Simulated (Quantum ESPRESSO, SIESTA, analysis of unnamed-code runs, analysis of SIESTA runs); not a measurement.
# How large a cell does V_Ca in CaO (Fm-3m) need? (SIESTA), part 3 of 4

Question: how do the transition levels of V_Ca in CaO (Fm-3m) move as the supercell grows, and does the point-charge correction take the size dependence out? The smallest model is a cell of 32 host atoms with 1 Ca taken out.

SIESTA 5.4.2; SIESTA numerical-orbital DFT, PBEsol, DZP basis, PseudoDojo 0.4.1 potentials converted to PSML; charged supercells of growing size in a uniform background.

So far. Step 2 (The host's cell): Its volume ends at 29.68 Å³, and the gap on a dense mesh is 3.21 eV.

## Step 4: 54 host atoms, images 10.4 Å apart

Level of this step: SIESTA numerical-orbital DFT, PBEsol, DZP basis, PseudoDojo 0.4.1 potentials converted to PSML; relaxation of all atoms of a defect supercell at fixed charge in a uniform background (SIESTA).

The cell grows by a factor of 1.7 in atoms. The interaction of a charge with its images falls as 1/L, the strain field gets room, and the defect's band narrows.

defect.fdf

```
SystemName                      Ca26O27
SystemLabel                     defect
NumberOfSpecies                 2
NumberOfAtoms                   53
%block ChemicalSpeciesLabel
  1   20 Ca
  2    8 O
%endblock ChemicalSpeciesLabel
LatticeConstant                 1.0 Ang
%block LatticeVectors
     0.000528000     7.372266000     7.372266000
     7.372266000     0.000528000     7.372266000
     7.372266000     7.372266000     0.000528000
%endblock LatticeVectors
AtomicCoordinatesFormat         Fractional
%block AtomicCoordinatesAndAtomicSpecies
     0.000000000     0.000000000     0.000000000  1
     0.166666667     0.166666667     0.166666667  2
[... 9 atom lines left out ...]
     0.168086692     0.504493133     0.828599585  2
[... 3 atom lines left out ...]
     0.168725221     0.837823755     0.496446360  2
[... 1 atom line left out ...]
     0.171849834     0.830666412     0.834179707  2
[... 9 atom lines left out ...]
     0.505136453     0.499315560     0.495624264  2
[... 1 atom line left out ...]
     0.494928332     0.499592448     0.834476030  2
[... 3 atom lines left out ...]
     0.499147524     0.838219790     0.500557672  2
[... 18 atom lines left out ...]
     0.836174884     0.836591772     0.832369024  2
%endblock AtomicCoordinatesAndAtomicSpecies
%block kgrid.MonkhorstPack
    1   0   0  0.25
    0   1   0  0.25
    0   0   1  0.25
%endblock kgrid.MonkhorstPack
XC.Functional                   GGA
XC.Authors                      PBEsol
PAO.BasisSize                   DZP
PAO.EnergyShift                 0.02 Ry
Mesh.Cutoff                     300 Ry
NetCharge                       -2.0
OccupationFunction              FD
ElectronicTemperature           0.01 eV
MaxSCFIterations                150
SCF.MustConverge                true
SCF.Mixer.Method                Pulay
SCF.Mixer.Weight                0.2
SCF.Mixer.History               10
SCF.DM.Tolerance                3.0e-4
SCF.H.Tolerance                 3.0e-3 eV
WriteForces                     true
Charge.Mulliken                 end
SaveRho                         true
SaveElectrostaticPotential      true
Charge.Hirshfeld                end
Charge.Voronoi                  end
MD.TypeOfRun                    Broyden
MD.Steps                        90
MD.MaxForceTol                  0.04 eV/Ang
MD.MaxDispl                     0.15 Ang
WriteCoorStep                   true
AtomCoorFormatOut               Fractional
```

Command:

```console
$ OMP_NUM_THREADS=1 mpirun -n 4 siesta defect.fdf > defect.out
```

Log:

```text
Version         : 5.4.2

                           ***********************
                           *  WELCOME TO SIESTA  *
                           ***********************

[...]
reinit: Reading from file defect.fdf

reinit: -----------------------------------------------------------------------
reinit: System Name: Ca26O27
reinit: -----------------------------------------------------------------------
reinit: System Label: defect
reinit: -----------------------------------------------------------------------

initatom: Reading input for the pseudopotentials and atomic orbitals ----------
Species number:   1 Atomic number:   20 Label: Ca
Species number:   2 Atomic number:    8 Label: O

[... pseudopotential checks and orbital generation ...]

prinput: Basis input

PAO.BasisType split

%block ChemicalSpeciesLabel
    1   20 Ca                      # Species index, atomic number, species label
    2    8 O                       # Species index, atomic number, species label
%endblock ChemicalSpeciesLabel

%block PAO.Basis                 # Define Basis set
[...]
siesta:         Exch. =   -7622.099275
siesta:         Corr. =    -602.631450
[...]
siesta:   Exch.-corr. =   -8224.730725
siesta:  Ion-electron =  -34436.221010
siesta:       Ion-ion =  -22447.680885
[...]
siesta:         Total =  -39462.974067
siesta:         Fermi =      -3.268389

siesta: Stress tensor (static) (eV/Ang**3):
siesta:     0.011337    0.000656    0.000750
siesta:     0.000656    0.011443    0.000764
siesta:     0.000750    0.000764    0.011429

siesta: Cell volume =        801.283735 Ang**3

siesta: Pressure (static):
siesta:                Solid            Molecule  Units
siesta:          -0.00012419         -0.00012308  Ry/Bohr**3
siesta:          -0.01140273         -0.01130049  eV/Ang**3
siesta:         -18.26919133        -18.10538874  kBar

[...]
mulliken: Qtot =      424.000

Mulliken Atomic Populations:
Atom #   charge [q] valence [e]  Species
     1     0.480697    9.519303  Ca
     2    -0.538060    6.538060  O
     3     0.480488    9.519512  Ca
     4    -0.587452    6.587452  O
     5     0.520385    9.479615  Ca
     6    -0.541041    6.541041  O
[...]
50     0.520127    9.479873  Ca
    51    -0.540705    6.540705  O
    52     0.518168    9.481832  Ca
    53    -0.587397    6.587397  O
 Total    -2.000000

[...]
Job completed
```

At one point at (¼, ¼, ¼), where the host's energy differs from that of the run that gives the band edges, on a denser mesh, by 8 meV an atom:

```
charge  moment (μB)    outcome  structures computed  largest displacement of a host atom from its site (Å)  lowest empty less highest filled level (eV)
    −2            0  converged                    8                                                   0.19                                         3.11
    −1            1  converged                    7                                                   0.18                                         0.00
```

At charge −1 filled and empty levels, counted over both spins and all k-points, touch or overlap: the last carrier shares a level or a band, or the held moment keeps an electron of one spin above an empty level of the other.

By state, in eV; the first energy still holds the atoms taken out or put in:

```
charge  moment (μB)  energy over the host, electrons at the valence top  point-charge term  potential shift at far sites  its spread  correction
    −2            0                                             1058.74              0.561                         0.039       0.160       0.482
    −1            1                                             1058.31              0.140                         0.046       0.138       0.094
```

The relaxation ends 46 meV an atom lower, with a largest force of 0.033 eV/Å.

## Step 5: 64 host atoms, images 9.8 Å apart

The cell grows by a factor of 1.2 in atoms, in another shape: the volume is larger, but the nearest images are no further away, which tests the correction against the shape.

defect.fdf

```
SystemName                      Ca31O32
SystemLabel                     defect
NumberOfSpecies                 2
NumberOfAtoms                   63
%block ChemicalSpeciesLabel
  1   20 Ca
  2    8 O
%endblock ChemicalSpeciesLabel
LatticeConstant                 1.0 Ang
%block LatticeVectors
     9.829336000     0.000352000     0.000352000
     0.000352000     9.829336000     0.000352000
     0.000352000     0.000352000     9.829336000
%endblock LatticeVectors
AtomicCoordinatesFormat         Fractional
%block AtomicCoordinatesAndAtomicSpecies
     0.000000000     0.000000000     0.000000000  1
     0.000000000     0.250000000     0.250000000  1
[... 28 atom lines left out ...]
     0.247104006     0.496669211     0.497471938  2
[... 14 atom lines left out ...]
     0.498032169     0.249465425     0.495339987  2
[... 6 atom lines left out ...]
     0.501720597     0.501407931     0.254574992  2
[... 6 atom lines left out ...]
     0.496018734     0.500354797     0.746853910  2
     0.499214476     0.745393435     0.497990993  2
     0.751367784     0.504285683     0.497625375  2
     0.755059413     0.750523438     0.750059955  2
%endblock AtomicCoordinatesAndAtomicSpecies
%block kgrid.MonkhorstPack
    1   0   0  0.25
    0   1   0  0.25
    0   0   1  0.25
%endblock kgrid.MonkhorstPack
XC.Functional                   GGA
XC.Authors                      PBEsol
PAO.BasisSize                   DZP
PAO.EnergyShift                 0.02 Ry
Mesh.Cutoff                     300 Ry
NetCharge                       -2.0
OccupationFunction              FD
ElectronicTemperature           0.01 eV
MaxSCFIterations                150
SCF.MustConverge                true
SCF.Mixer.Method                Pulay
SCF.Mixer.Weight                0.2
SCF.Mixer.History               10
SCF.DM.Tolerance                3.0e-4
SCF.H.Tolerance                 3.0e-3 eV
WriteForces                     true
Charge.Mulliken                 end
SaveRho                         true
SaveElectrostaticPotential      true
Charge.Hirshfeld                end
Charge.Voronoi                  end
MD.TypeOfRun                    Broyden
MD.Steps                        90
MD.MaxForceTol                  0.04 eV/Ang
MD.MaxDispl                     0.15 Ang
WriteCoorStep                   true
AtomCoorFormatOut               Fractional
```

Log:

```text
Version         : 5.4.2

                           ***********************
                           *  WELCOME TO SIESTA  *
                           ***********************

[...]
reinit: Reading from file defect.fdf

reinit: -----------------------------------------------------------------------
reinit: System Name: Ca31O32
reinit: -----------------------------------------------------------------------
reinit: System Label: defect
reinit: -----------------------------------------------------------------------

initatom: Reading input for the pseudopotentials and atomic orbitals ----------
Species number:   1 Atomic number:   20 Label: Ca
Species number:   2 Atomic number:    8 Label: O

[... pseudopotential checks and orbital generation ...]

prinput: Basis input

PAO.BasisType split

%block ChemicalSpeciesLabel
    1   20 Ca                      # Species index, atomic number, species label
    2    8 O                       # Species index, atomic number, species label
%endblock ChemicalSpeciesLabel

%block PAO.Basis                 # Define Basis set
[...]
siesta:         Corr. =    -716.475344
[...]
siesta:   Exch.-corr. =   -9780.701530
siesta:  Ion-electron =  -40749.436158
siesta:       Ion-ion =  -26816.609539
[...]
siesta:         Total =  -46965.137386
siesta:         Fermi =      -4.755521

siesta: Stress tensor (static) (eV/Ang**3):
siesta:     0.007405    0.000948    0.000981
siesta:     0.000948    0.007402    0.000982
siesta:     0.000981    0.000982    0.007425

siesta: Cell volume =        949.669612 Ang**3

siesta: Pressure (static):
siesta:                Solid            Molecule  Units
siesta:          -0.00008071         -0.00007863  Ry/Bohr**3
siesta:          -0.00741060         -0.00721906  eV/Ang**3
siesta:         -11.87309602        -11.56620983  kBar

[...]
mulliken: Qtot =      504.000

Mulliken Atomic Populations:
Atom #   charge [q] valence [e]  Species
     1     0.468602    9.531398  Ca
     2     0.521405    9.478595  Ca
     3     0.521405    9.478595  Ca
[...]
5    -0.543650    6.543650  O
     6    -0.543433    6.543433  O
     7    -0.543535    6.543535  O
[...]
58     0.517743    9.482257  Ca
    59     0.517062    9.482938  Ca
[...]
62    -0.594867    6.594867  O
    63    -0.575778    6.575778  O
 Total    -2.000000

[...]
Job completed
```

At one point at (¼, ¼, ¼), where the host's energy differs from that of the run that gives the band edges, on a denser mesh, by under 1 meV an atom:

```
charge  moment (μB)    outcome  structures computed  largest displacement of a host atom from its site (Å)  lowest empty less highest filled level (eV)
    −2            0  converged                    8                                                   0.18                                         3.50
    −1            1  converged                    6                                                   0.17                                         0.00
```

At charge −1 filled and empty levels, counted over both spins and all k-points, touch or overlap: the last carrier shares a level or a band, or the held moment keeps an electron of one spin above an empty level of the other.

By state, in eV; the first energy still holds the atoms taken out or put in:

```
charge  moment (μB)  energy over the host, electrons at the valence top  point-charge term  potential shift at far sites  its spread  correction
    −2            0                                             1058.66              0.520                         0.041       0.129       0.439
    −1            1                                             1058.26              0.130                         0.056       0.080       0.074
```

The relaxation ends 46 meV an atom lower, with a largest force of 0.023 eV/Å.

## Step 6: 128 host atoms, images 13.9 Å apart

At this size the defect-free reference cell is a single point on the symmetric sites; the defect cells relax as before. The cell grows by a factor of 2.0 in atoms. The interaction of a charge with its images falls as 1/L, the strain field gets room, and the defect's band narrows.

defect.fdf

```
SystemName                      Ca63O64
SystemLabel                     defect
NumberOfSpecies                 2
NumberOfAtoms                   127
%block ChemicalSpeciesLabel
  1   20 Ca
  2    8 O
%endblock ChemicalSpeciesLabel
LatticeConstant                 1.0 Ang
%block LatticeVectors
     0.000704000     9.829688000     9.829688000
     9.829688000     0.000704000     9.829688000
     9.829688000     9.829688000     0.000704000
%endblock LatticeVectors
AtomicCoordinatesFormat         Fractional
%block AtomicCoordinatesAndAtomicSpecies
     0.000000000     0.000000000     0.000000000  1
     0.125000000     0.125000000     0.125000000  2
[... 43 atom lines left out ...]
     0.373386622     0.371953365     0.626078803  2
[... 5 atom lines left out ...]
     0.377177296     0.623926727     0.377560200  2
[... 1 atom line left out ...]
     0.376319552     0.623982210     0.628244062  2
[... 21 atom lines left out ...]
     0.626391435     0.370785920     0.377459956  2
[... 1 atom line left out ...]
     0.628613270     0.373129680     0.622153123  2
[... 5 atom lines left out ...]
     0.624937266     0.622090169     0.373938367  2
[... 42 atom lines left out ...]
     0.875000000     0.875000000     0.875000000  2
%endblock AtomicCoordinatesAndAtomicSpecies
%block kgrid.MonkhorstPack
    1   0   0  0.25
    0   1   0  0.25
    0   0   1  0.25
%endblock kgrid.MonkhorstPack
XC.Functional                   GGA
XC.Authors                      PBEsol
PAO.BasisSize                   DZP
PAO.EnergyShift                 0.02 Ry
Mesh.Cutoff                     300 Ry
NetCharge                       -2.0
OccupationFunction              FD
ElectronicTemperature           0.01 eV
MaxSCFIterations                150
SCF.MustConverge                true
SCF.Mixer.Method                Pulay
SCF.Mixer.Weight                0.2
SCF.Mixer.History               10
SCF.DM.Tolerance                3.0e-4
SCF.H.Tolerance                 3.0e-3 eV
WriteForces                     true
Charge.Mulliken                 end
SaveRho                         true
SaveElectrostaticPotential      true
Charge.Hirshfeld                end
Charge.Voronoi                  end
MD.TypeOfRun                    Broyden
MD.Steps                        90
MD.MaxForceTol                  0.04 eV/Ang
MD.MaxDispl                     0.15 Ang
WriteCoorStep                   true
AtomCoorFormatOut               Fractional
```

Command:

```console
$ OMP_NUM_THREADS=1 mpirun -n 6 siesta defect.fdf > defect.out
```

Log:

```text
Version         : 5.4.2

                           ***********************
                           *  WELCOME TO SIESTA  *
                           ***********************

[...]
reinit: Reading from file defect.fdf

reinit: -----------------------------------------------------------------------
reinit: System Name: Ca63O64
reinit: -----------------------------------------------------------------------
reinit: System Label: defect
reinit: -----------------------------------------------------------------------

initatom: Reading input for the pseudopotentials and atomic orbitals ----------
Species number:   1 Atomic number:   20 Label: Ca
Species number:   2 Atomic number:    8 Label: O

[... pseudopotential checks and orbital generation ...]

prinput: Basis input

PAO.BasisType split

%block ChemicalSpeciesLabel
    1   20 Ca                      # Species index, atomic number, species label
    2    8 O                       # Species index, atomic number, species label
%endblock ChemicalSpeciesLabel

%block PAO.Basis                 # Define Basis set
[...]
siesta:         Exch. =  -18294.698654
siesta:         Corr. =   -1446.160610
[...]
siesta:   Exch.-corr. =  -19740.859264
siesta:  Ion-electron =  -81479.590031
siesta:       Ion-ion =  -54617.782224
[...]
siesta:         Total =  -94975.354547
siesta:         Fermi =      -5.545063

siesta: Stress tensor (static) (eV/Ang**3):
siesta:     0.002153    0.000448    0.000434
siesta:     0.000448    0.002157    0.000445
siesta:     0.000434    0.000445    0.002161

siesta: Cell volume =       1899.339223 Ang**3

siesta: Pressure (static):
siesta:                Solid            Molecule  Units
siesta:          -0.00002349         -0.00003268  Ry/Bohr**3
siesta:          -0.00215693         -0.00300031  eV/Ang**3
siesta:          -3.45578018         -4.80702258  kBar

[...]
mulliken: Qtot =     1016.000

Mulliken Atomic Populations:
Atom #   charge [q] valence [e]  Species
     1     0.522471    9.477529  Ca
     2    -0.532067    6.532067  O
     3     0.511671    9.488329  Ca
     4    -0.537479    6.537479  O
     5     0.506370    9.493630  Ca
     6    -0.531883    6.531883  O
[...]
124     0.527869    9.472131  Ca
   125    -0.537661    6.537661  O
   126     0.499492    9.500508  Ca
   127    -0.532160    6.532160  O
 Total    -2.000000

[...]
Job completed
```

At one point at (¼, ¼, ¼), where the host's energy differs from that of the run that gives the band edges, on a denser mesh, by under 1 meV an atom:

```
charge  moment (μB)    outcome  structures computed  largest displacement of a host atom from its site (Å)  lowest empty less highest filled level (eV)
    −2            0  converged                    7                                                   0.19                                         2.79
    −1            1  converged                    7                                                   0.18                                         0.00
```

At charge −1 filled and empty levels, counted over both spins and all k-points, touch or overlap: the last carrier shares a level or a band, or the held moment keeps an electron of one spin above an empty level of the other.

By state, in eV; the first energy still holds the atoms taken out or put in:

```
charge  moment (μB)  energy over the host, electrons at the valence top  point-charge term  potential shift at far sites  its spread  correction
    −2            0                                             1058.80              0.421                        -0.055       0.052       0.531
    −1            1                                             1058.32              0.105                        -0.031       0.050       0.136
```

The relaxation ends 23 meV an atom lower, with a largest force of 0.036 eV/Å.

(Continued in part 4 of 4.)

[Logs are printed without paths, hosts, clocks, repeated set-up lines and the standing remarks that a program may print on its own settings, such as how far it seeks lower states.]

[Hosts, paths, dates, database ids (printed as entryN), source tags and the programs' standing remarks are cut or masked in the printed files.]

[Charge tables in the logs are Mulliken or Hirshfeld populations, whose sizes and signs can differ; where basis functions stand at a vacancy, SIESTA counts their charge against the missing atom's valence.]

[This study's Quantum ESPRESSO runs used version 7.5.]
